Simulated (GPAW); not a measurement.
The Cu L₃ edge of atom 1 in CrCuO2 (R-3m), with 2 O at 1.85 Å (linear, site symmetry -3m), was computed in 2 ways: full core hole (charged cell) and no core hole. Program and functional: GPAW, LDA + U, Gaussian full width 0.9 eV up to 4 eV, rising linearly to 3.5 eV at 25 eV; cells of 4 and 16 atoms (the run without a hole in the smaller).

Each run is counted from its own lowest empty level or Fermi level and scaled to a mean of 1 over its first 20 eV.

```
E (eV)  run 1  run 2
 -2.00   0.00   0.00
 -1.25   0.00   0.00
 -0.50   0.09   0.39
  0.25   1.35   2.26
  1.00   3.24   1.04
  1.75   2.36   0.70
  2.50   1.84   0.60
  3.25   0.68   0.39
  4.00   0.71   0.60
  4.75   0.55   0.56
  5.50   1.21   1.10
  6.25   1.00   0.86
  7.00   0.57   0.63
  7.75   0.55   0.68
  8.50   0.74   1.00
  9.25   0.96   1.03
 10.00   0.89   0.95
 10.75   0.95   1.17
 11.50   0.97   1.26
 12.25   0.83   1.04
 13.00   0.70   0.87
 13.75   0.66   0.89
 14.50   0.61   0.89
 15.25   0.51   0.79
 16.00   0.50   0.77
 16.75   0.60   0.94
 17.50   0.76   1.21
 18.25   0.93   1.49
 19.00   1.11   1.78
 19.75   1.29   2.06
 20.50   1.37   2.15
 21.25   1.32   1.97
 22.00   1.20   1.70
 22.75   1.13   1.59
 23.50   1.18   1.67
 24.25   1.29   1.84
 25.00   1.39   1.98
 25.75   1.47   2.06
 26.50   1.52   2.08
 27.25   1.56   2.07
 28.00   1.54   1.99
 28.75   1.45   1.84
 29.50   1.30   1.63
 30.25   1.11   1.42
 31.00   0.94   1.23
```

Which run is which?

Run 1: no core hole (area from −2 to 6 eV 9.1, main maxima 1.0 eV (3.24), 5.8 eV (1.31), 20.6 eV (1.37) and 27.5 eV (1.56)). Run 2: full core hole (charged cell) (area from −2 to 6 eV 5.8, main maxima 0.3 eV (2.29), 11.3 eV (1.27), 20.4 eV (2.15) and 26.7 eV (2.08)). With each curve scaled to its own mean, the area from −2 to 6 eV with the hole is 5.8 against 9.1, and the centre of weight from −1 to 20 eV moves by +2.3 eV (first and strongest maxima below 20 eV: 1.0 eV (3.24), 5.8 eV (1.31) and 11.2 eV (0.99) without the hole, 0.3 eV (2.29), 5.7 eV (1.14) and 11.3 eV (1.27) with it): the weight at the onset falls.

Run times and hardware (GPAW, LDA+U, spin-polarised, CrCuO2, cutoff 500 eV), all on 4 MPI ranks of AMD EPYC 7R43 (Zen 3), shared host:

| run | atoms | k-mesh | spectrum's k-mesh | empty bands | core hole | wall time |
| --- | --- | --- | --- | --- | --- | --- |
| SCF | 4 | 10×10×10 | – | – | – | 3.3 min |
| core-level spectrum | 4 | 10×10×10 | 6×6×6 | 34 | – | 4.5 min |
| core-level spectrum | 16 | 3×3×3 | 3×3×3 | 127 | FCH | 2.3 min |

[Banner, clock and machine lines of the logs are left out without a mark of their own.]

[Logs are printed without paths, hosts, clocks, repeated set-up lines and the standing remarks that a program may print on its own settings, such as how far it seeks lower states.]

[Hosts, paths, dates, database ids (printed as entryN), source tags and the programs' standing remarks are cut or masked in the printed files.]

[Lists of maxima count a maximum above −3 eV only where it reaches 4 % of the highest in the window and stands out from its surroundings by 2 % of it (1.5 % where it reaches 55 %); shoulders and weaker maxima are passed over, and of the rest the first, up to two pre-edge ones and the few strongest are named.]
